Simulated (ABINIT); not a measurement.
# A GW run on GaP (P6_3mc) in ABINIT, with inputs changed

A base run on GaP (P6_3mc), then changed inputs.

Calculated with ABINIT 10.8.3; LDA and many-body steps on it, plane waves.

## 1. The starting structure

It takes space group P6_3mc (No. 186, hexagonal). The conventional cell has a = 3.842 Å, b = 3.842 Å, c = 6.333 Å, α = 90.00°, β = 90.00°, γ = 120.00°. Nearest to Ga lie 4 P at 2.36 to 2.37 Å. Nearest to P lie 4 Ga at 2.36 to 2.37 Å. Farther neighbours are not listed.

The cell and positions are those that the Materials Project relaxed with its own functionals (PBE, PBE+U or r2SCAN), kept fixed. This is not the form that GaP usually takes at ambient conditions.

## 2. Screening, 3×3×2 mesh, 133 bands, screening to 136.1 eV

This step: ABINIT 10.8.3; RPA screening on LDA, plane waves, norm-conserving pseudopotentials.

The RPA dielectric matrix is built and inverted for each q.

run.abi

```
acell 3*1.0 Angstrom
rprim 
  3.841718884622 -0.000000000005 0.000000000000
  -1.920859442307 3.327026148284 0.000000000000
  0.000000000000 0.000000000000 6.332932730000
ntypat 2
znucl 31 15
natom 4
typat 1 1 2 2
xred 
  0.666666666667 0.333333333333 0.500054490000
  0.333333333333 0.666666666667 0.000054490000
  0.666666666667 0.333333333333 0.873945510000
  0.333333333333 0.666666666667 0.373945510000
pp_dirpath "pseudos"
pseudos "Ga.upf, P.upf"
ecut 45
ngkpt 3 3 2
nshiftk 1
shiftk 0 0 0
kptopt 1
chksymbreak 0
istwfk *1
occopt 1
irdwfk 1
optdriver 3
nband 133
ecuteps 5
inclvkb 2
awtr 1
symchi 1
indata_prefix "in"
outdata_prefix "out"
tmpdata_prefix "tmp"
```

Run with:

```console
> OMP_NUM_THREADS=1 mpirun -n 4 abinit run.abi > log
```

The log of the run:

```text
.Version 10.8.3 of ABINIT. v10.8.2 released Aug 2026.

 Symmetries : space group P6_3 m c (#186); Bravais hP (primitive hexag.)
[... echo of the input left out ...]
== DATASET  1 ==================================================================
-   mpi_nproc: 4, omp_nthreads: 1 (-1 if OMP is not activated)

--- !DatasetInfo
iteration_state: {dtset: 1, }
dimensions: {natom: 4, nkpt: 6, mband: 133, nsppol: 1, nspinor: 1, nspden: 1, mpw: 7893, }
cutoff_energies: {ecut:  45.0, pawecutdg:  -1.0, }
electrons: {nelect:   5.20000000E+01, charge:   0.00000000E+00, occopt:   1.00000000E+00, tsmear:   1.00000000E-02, }

 SCREENING: Calculation of the susceptibility and dielectric matrices

 Based on a program developped by R.W. Godby, V. Olevano, G. Onida, and L. Reining.
 Incorporated in ABINIT by V. Olevano, G.-M. Rignanese, and M. Torrent.
.Using double precision arithmetic ; gwpc =  8

[... cell and pseudopotentials left out ...]
--------------------------------------------------------------------------------

 ==== K-mesh for the wavefunctions ====
 Number of points in the irreducible wedge :     6
[... list of points left out ...]
 Together with 12 symmetry operations and time-reversal symmetry
 yields    18 points in the full Brillouin Zone.

 ==== Q-mesh for the screening function ====
 Number of points in the irreducible wedge :     6
[... list of points left out ...]
 Together with 12 symmetry operations and time-reversal symmetry
 yields    18 points in the full Brillouin Zone.

 setmesh: FFT mesh size selected  =    25x   25x   50
          total number of points  =        31250

 vcoul_init : cutoff-mode = AUXILIARY_FUNCTION
 q-points for optical limit:   1
     1)      0.000010    0.000020    0.000030

- screening: taking advantage of time-reversal symmetry
- Maximum band index for partially occupied states nbvw = 26
- Remaining bands to be divided among processors   nbcw = 107
- Number of bands treated by each node ~26

 Number of electrons calculated from density =   52.0000; Expected =   52.0000
 average of density, n =  0.095196
 r_s =    1.3586
 omega_plasma =   29.7622 [eV]

 calculating chi0 at frequencies [eV] :
  1    0.000000E+00    0.000000E+00
  2    0.000000E+00    2.976224E+01

--------------------------------------------------------------------------------
  q-point number  1        q = ( 0.000000, 0.000000, 0.000000) [r.l.u.]
--------------------------------------------------------------------------------
[... chi0 elements left out ...]
 For q-point:  0.000010 0.000020 0.000030
  dielectric constant =  21.6300
  dielectric constant without local fields =  23.6209

  Average fulfillment of the sum rule on Im[epsilon] for q-point    1 :     37.59  [%]
[... wings left out ...]
  q-point number  2        q = ( 0.333333, 0.000000, 0.000000) [r.l.u.]
--------------------------------------------------------------------------------
[... chi0 elements left out ...]
  Average fulfillment of the sum rule on Im[epsilon] for q-point    2 :     39.80  [%]

 [... 4 further q-points ...]
```

Wall time 48 s (4 MPI ranks of Arm Neoverse V1, shared host); peak memory 1.2 GiB.

Numbers from this step:

- ε∞ with local fields, on this mesh, along the program's q direction: 21.63
- the same without local fields: 23.62
- plasma frequency: 29.76 eV
- plane waves in the screening matrix: 301

Local fields lower ε∞ by 8 %. On a Γ-centred mesh this coarse the value itself is usually too large, while a short band sum pulls it down.

## 3. Base

The self-energy is evaluated for the states that the input lists, and the levels follow from it, in one-shot runs by the linearised quasiparticle equation.

This step: G0W0 on LDA, plane waves, norm-conserving pseudopotentials.

run.abi, as its differences from that of step 2:

```diff
@@ -25,8 +25,15 @@
 irdwfk 1
-optdriver 3
+optdriver 4
 nband 133
+gwcalctyp 0
+ecutsigx 45
+symsigma 1
+nkptgw 1
+kptgw 
+  0.0000000000 0.0000000000 0.0000000000
+bdgw 
+  25 28
 ecuteps 5
-inclvkb 2
-awtr 1
-symchi 1
+irdscr 1
+ppmodel 1
 indata_prefix "in"
```

The log of the run:

```text
.Version 10.8.3 of ABINIT. v10.8.2 released Aug 2026.

 Symmetries : space group P6_3 m c (#186); Bravais hP (primitive hexag.)
[... echo of the input left out ...]
== DATASET  1 ==================================================================
-   mpi_nproc: 4, omp_nthreads: 1 (-1 if OMP is not activated)

--- !DatasetInfo
iteration_state: {dtset: 1, }
dimensions: {natom: 4, nkpt: 6, mband: 133, nsppol: 1, nspinor: 1, nspden: 1, mpw: 7893, }
cutoff_energies: {ecut:  45.0, pawecutdg:  -1.0, }
electrons: {nelect:   5.20000000E+01, charge:   0.00000000E+00, occopt:   1.00000000E+00, tsmear:   1.00000000E-02, }

 SIGMA: Calculation of the GW corrections

 Based on a program developped by R.W. Godby, V. Olevano, G. Onida, and L. Reining.
 Incorporated in ABINIT by V. Olevano, G.-M. Rignanese, and M. Torrent.
.Using double precision arithmetic ; gwpc =  8

[... cell and pseudopotentials left out ...]
--------------------------------------------------------------------------------

 ==== K-mesh for the wavefunctions ====
 Number of points in the irreducible wedge :     6
[... list of points left out ...]
 Together with 12 symmetry operations and time-reversal symmetry
 yields    18 points in the full Brillouin Zone.

 ==== Q-mesh for screening function ====
 Number of points in the irreducible wedge :     6
[... list of points left out ...]
 Together with 12 symmetry operations and time-reversal symmetry
 yields    18 points in the full Brillouin Zone.

 vcoul_init : cutoff-mode = AUXILIARY_FUNCTION
 q-points for optical limit:   1
     1)      0.000010    0.000020    0.000030
 setmesh: FFT mesh size selected  =    45x   45x   80
          total number of points  =       162000

 Number of electrons calculated from density =   52.0000; Expected =   52.0000
 average of density, n =  0.095196
 r_s =    1.3586
 omega_plasma =   29.7622 [eV]

 === KS Band Gaps ===
  >>>> For spin  1
   Minimum direct gap =   1.1884 [eV], located at k-point      :   0.0000  0.0000  0.0000
   Fundamental gap    =   1.1884 [eV], Top of valence bands at :   0.0000  0.0000  0.0000
                                       Bottom of conduction at :   0.0000  0.0000  0.0000
 SIGMA fundamental parameters:
 PLASMON POLE MODEL  1
 number of plane-waves for SigmaX                 7825
 number of plane-waves for SigmaC and W            301
 number of plane-waves for wavefunctions          7825
 number of bands                                   133
 number of independent spin polarizations            1
 number of spinorial components                      1
 number of k-points in IBZ                           6
 number of q-points in IBZ                           6
 number of symmetry operations                      12
 number of k-points in BZ                           18
 number of q-points in BZ                           18
 number of frequencies for dSigma/dE                 9
 frequency step for dSigma/dE [eV]                0.25
 number of omega for Sigma on real axis              0
 max omega for Sigma on real axis  [eV]           0.00
 zcut for avoiding poles [eV]                     0.10

 EPSILON^-1 parameters (SCR file):
 dimension of the eps^-1 matrix on file            301
 dimension of the eps^-1 matrix used               301
 number of plane-waves for wavefunctions          7825
 number of bands                                   133
 number of q-points in IBZ                           6
 number of frequencies                               2
 number of real frequencies                          1
 number of imag frequencies                          1

 matrix elements of self-energy operator (all in [eV])

 Perturbative Calculation

--- !SelfEnergy_ee
iteration_state: {dtset: 1, }
kpoint     : [   0.000,    0.000,    0.000, ]
spin       : 1
KS_gap     :    1.188
QP_gap     :    2.197
Delta_QP_KS:    1.009
data: !SigmaeeData |
     Band     E0 <VxcDFT>   SigX SigC(E0)      Z dSigC/dE  Sig(E)    E-E0       E
       25   5.178 -13.249 -15.208   1.483   0.782  -0.279 -13.621  -0.372   4.806
       26   5.178 -13.249 -15.208   1.483   0.782  -0.279 -13.621  -0.372   4.806
       27   6.366 -12.238  -7.446  -3.993   0.797  -0.254 -11.601   0.637   7.003
       28   6.783 -13.132  -8.164  -4.067   0.790  -0.266 -12.420   0.712   7.495

== END DATASET(S) ==============================================================
================================================================================

 -outvars: echo values of variables after computation  --------
           etotal      0.0000000000E+00
            nband         133
             nkpt           6
          spgroup         186
 [... the other variables as echoed above ...]

 Calculation completed.
```

Run time: 7.8 s. Hardware: 4 MPI ranks; peak memory 0.91 GiB.

Numbers from this step:

| Property | Result |
| --- | --- |
| G0W0 gap on the points computed | 2.197 eV |
| starting gap on the mesh | 1.189 eV |
| k of the valence top | 0, 0, 0 |
| k of the conduction bottom | 0, 0, 0 |
| Z at the valence top | 0.782 |
| Z at the conduction bottom | 0.797 |
| least direct G0W0 gap on the computed points | 2.197 eV |

The gap on the mesh goes from 1.19 eV to 2.20 eV, a correction of +1.01 eV.

## 4. Exchange cutoff

run.abi, as its differences from that of step 3:

```diff
@@ -28,3 +28,3 @@
 gwcalctyp 0
-ecutsigx 45
+ecutsigx 90
 symsigma 1
```

The log of the run:

```text
.Version 10.8.3 of ABINIT. v10.8.2 released Aug 2026.

 Symmetries : space group P6_3 m c (#186); Bravais hP (primitive hexag.)
[... echo of the input left out ...]
== DATASET  1 ==================================================================
-   mpi_nproc: 4, omp_nthreads: 1 (-1 if OMP is not activated)

--- !DatasetInfo
iteration_state: {dtset: 1, }
dimensions: {natom: 4, nkpt: 6, mband: 133, nsppol: 1, nspinor: 1, nspden: 1, mpw: 7893, }
cutoff_energies: {ecut:  45.0, pawecutdg:  -1.0, }
electrons: {nelect:   5.20000000E+01, charge:   0.00000000E+00, occopt:   1.00000000E+00, tsmear:   1.00000000E-02, }

 SIGMA: Calculation of the GW corrections

 Based on a program developped by R.W. Godby, V. Olevano, G. Onida, and L. Reining.
 Incorporated in ABINIT by V. Olevano, G.-M. Rignanese, and M. Torrent.
.Using double precision arithmetic ; gwpc =  8

[... cell and pseudopotentials left out ...]
--------------------------------------------------------------------------------

 ==== K-mesh for the wavefunctions ====
 Number of points in the irreducible wedge :     6
[... list of points left out ...]
 Together with 12 symmetry operations and time-reversal symmetry
 yields    18 points in the full Brillouin Zone.

 ==== Q-mesh for screening function ====
 Number of points in the irreducible wedge :     6
[... list of points left out ...]
 Together with 12 symmetry operations and time-reversal symmetry
 yields    18 points in the full Brillouin Zone.

 vcoul_init : cutoff-mode = AUXILIARY_FUNCTION
 q-points for optical limit:   1
     1)      0.000010    0.000020    0.000030
 setmesh: FFT mesh size selected  =    45x   45x   90
          total number of points  =       182250

 Number of electrons calculated from density =   52.0000; Expected =   52.0000
[...]
number of k-points in IBZ                           6
 number of q-points in IBZ                           6
 number of symmetry operations                      12
 number of k-points in BZ                           18
 number of q-points in BZ                           18
 number of frequencies for dSigma/dE                 9
 frequency step for dSigma/dE [eV]                0.25
 number of omega for Sigma on real axis              0
 max omega for Sigma on real axis  [eV]           0.00
 zcut for avoiding poles [eV]                     0.10

 EPSILON^-1 parameters (SCR file):
 dimension of the eps^-1 matrix on file            301
 dimension of the eps^-1 matrix used               301
 number of plane-waves for wavefunctions          7825
 number of bands                                   133
 number of q-points in IBZ                           6
 number of frequencies                               2
 number of real frequencies                          1
 number of imag frequencies                          1

 matrix elements of self-energy operator (all in [eV])

 Perturbative Calculation

--- !SelfEnergy_ee
iteration_state: {dtset: 1, }
kpoint     : [   0.000,    0.000,    0.000, ]
spin       : 1
KS_gap     :    1.188
QP_gap     :    2.203
Delta_QP_KS:    1.014
data: !SigmaeeData |
     Band     E0 <VxcDFT>   SigX SigC(E0)      Z dSigC/dE  Sig(E)    E-E0       E
       25   5.178 -13.249 -15.224   1.483   0.782  -0.279 -13.634  -0.384   4.793
       26   5.178 -13.249 -15.224   1.483   0.782  -0.279 -13.634  -0.384   4.793
       27   6.366 -12.238  -7.455  -3.993   0.797  -0.254 -11.608   0.630   6.996
       28   6.783 -13.132  -8.168  -4.067   0.790  -0.266 -12.423   0.709   7.492

== END DATASET(S) ==============================================================
================================================================================

 -outvars: echo values of variables after computation  --------
           etotal      0.0000000000E+00
            nband         133
             nkpt           6
          spgroup         186
 [... the other variables as echoed above ...]

 Calculation completed.
```

Wall time 7.8 s (4 MPI ranks); peak memory 0.99 GiB; 31 s of CPU time.

Numbers from this step:

```
G0W0 gap on the points computed              : 2.203 eV
starting gap on the mesh                     : 1.189 eV
k of the valence top                         : 0, 0, 0
k of the conduction bottom                   : 0, 0, 0
Z at the valence top                         : 0.782
Z at the conduction bottom                   : 0.797
least direct G0W0 gap on the computed points : 2.203 eV
```

## 5. Broadening of the poles

run.abi, as its differences from that of step 4:

```diff
@@ -28,3 +28,3 @@
 gwcalctyp 0
-ecutsigx 90
+ecutsigx 45
 symsigma 1
@@ -38,2 +38,3 @@
 ppmodel 1
+zcut 1.0 eV
 indata_prefix "in"
```

The log of the run:

```text
.Version 10.8.3 of ABINIT. v10.8.2 released Aug 2026.

 Symmetries : space group P6_3 m c (#186); Bravais hP (primitive hexag.)
[... echo of the input left out ...]
== DATASET  1 ==================================================================
-   mpi_nproc: 4, omp_nthreads: 1 (-1 if OMP is not activated)

--- !DatasetInfo
iteration_state: {dtset: 1, }
dimensions: {natom: 4, nkpt: 6, mband: 133, nsppol: 1, nspinor: 1, nspden: 1, mpw: 7893, }
cutoff_energies: {ecut:  45.0, pawecutdg:  -1.0, }
[...]
26   5.178 -13.249 -15.208   1.483   0.782  -0.279 -13.621  -0.372   4.806
       27   6.366 -12.238  -7.446  -3.993   0.797  -0.254 -11.601   0.637   7.003
       28   6.783 -13.132  -8.164  -4.067   0.790  -0.266 -12.420   0.712   7.495

== END DATASET(S) ==============================================================
================================================================================

 -outvars: echo values of variables after computation  --------
           etotal      0.0000000000E+00
            nband         133
             nkpt           6
          spgroup         186
 [... the other variables as echoed above ...]

 Calculation completed.
```

Elapsed: 7.7 s, on 4 MPI ranks; peak memory 0.91 GiB.

This step gave:

```
G0W0 gap on the points computed              : 2.197 eV
starting gap on the mesh                     : 1.189 eV
k of the valence top                         : 0, 0, 0
k of the conduction bottom                   : 0, 0, 0
least direct G0W0 gap on the computed points : 2.197 eV
```

Against G0W0 in ABINIT (3×3×2 mesh, 133 bands, screening to 136.1 eV, Godby-Needs plasmon pole), the gap moves by +0.000 eV.

## 6. No symmetry in the self-energy

run.abi, as its differences from that of step 5:

```diff
@@ -29,3 +29,3 @@
 ecutsigx 45
-symsigma 1
+symsigma 0
 nkptgw 1
@@ -38,3 +38,2 @@
 ppmodel 1
-zcut 1.0 eV
 indata_prefix "in"
```

The log of the run:

```text
.Version 10.8.3 of ABINIT. v10.8.2 released Aug 2026.

 Symmetries : space group P6_3 m c (#186); Bravais hP (primitive hexag.)
[... echo of the input left out ...]
== DATASET  1 ==================================================================
-   mpi_nproc: 4, omp_nthreads: 1 (-1 if OMP is not activated)

--- !DatasetInfo
iteration_state: {dtset: 1, }
dimensions: {natom: 4, nkpt: 6, mband: 133, nsppol: 1, nspinor: 1, nspden: 1, mpw: 7893, }
cutoff_energies: {ecut:  45.0, pawecutdg:  -1.0, }
[...]
26   5.178 -13.249 -15.208   1.483   0.782  -0.279 -13.621  -0.372   4.806
       27   6.366 -12.238  -7.446  -3.993   0.797  -0.254 -11.601   0.637   7.003
       28   6.783 -13.132  -8.164  -4.067   0.790  -0.266 -12.420   0.712   7.495

== END DATASET(S) ==============================================================
================================================================================

 -outvars: echo values of variables after computation  --------
           etotal      0.0000000000E+00
            nband         133
             nkpt           6
          spgroup         186
 [... the other variables as echoed above ...]

 Calculation completed.
```

It took 16 s on 4 MPI ranks; peak memory 0.95 GiB; 62 s of CPU time.

This step gave:

- G0W0 gap on the points computed: 2.197 eV
- starting gap on the mesh: 1.189 eV
- k of the valence top: 0, 0, 0
- k of the conduction bottom: 0, 0, 0
- least direct G0W0 gap on the computed points: 2.197 eV

Against G0W0 in ABINIT (3×3×2 mesh, 133 bands, screening to 136.1 eV, Godby-Needs plasmon pole), the gap moves by +0.000 eV.

(Continued in part 2 of 2.)

[Paths, hosts, dates, memory and timing lines, banners, echoed tables and standing remarks are left out of the program output.]

[Logs are printed without paths, hosts, clocks, repeated set-up lines and the standing remarks that a program may print on its own settings, such as how far it seeks lower states.]

[Runs of the session that timed out or met a known fault of the program may be left out.]

[Hosts, paths, dates, database ids (printed as entryN), source tags and the programs' standing remarks are cut or masked in the printed files.]

[G0W0 gaps are taken among the corrected bands and points alone; a level outside them can change the order at an edge.]

[Where the unnamed code stands beside ABINIT at settings called matched, ABINIT's density can come from a denser mesh and the files from another edition; pairs whose starting gaps differed by over 0.03 eV were left out, so agreement reads better than it is.]
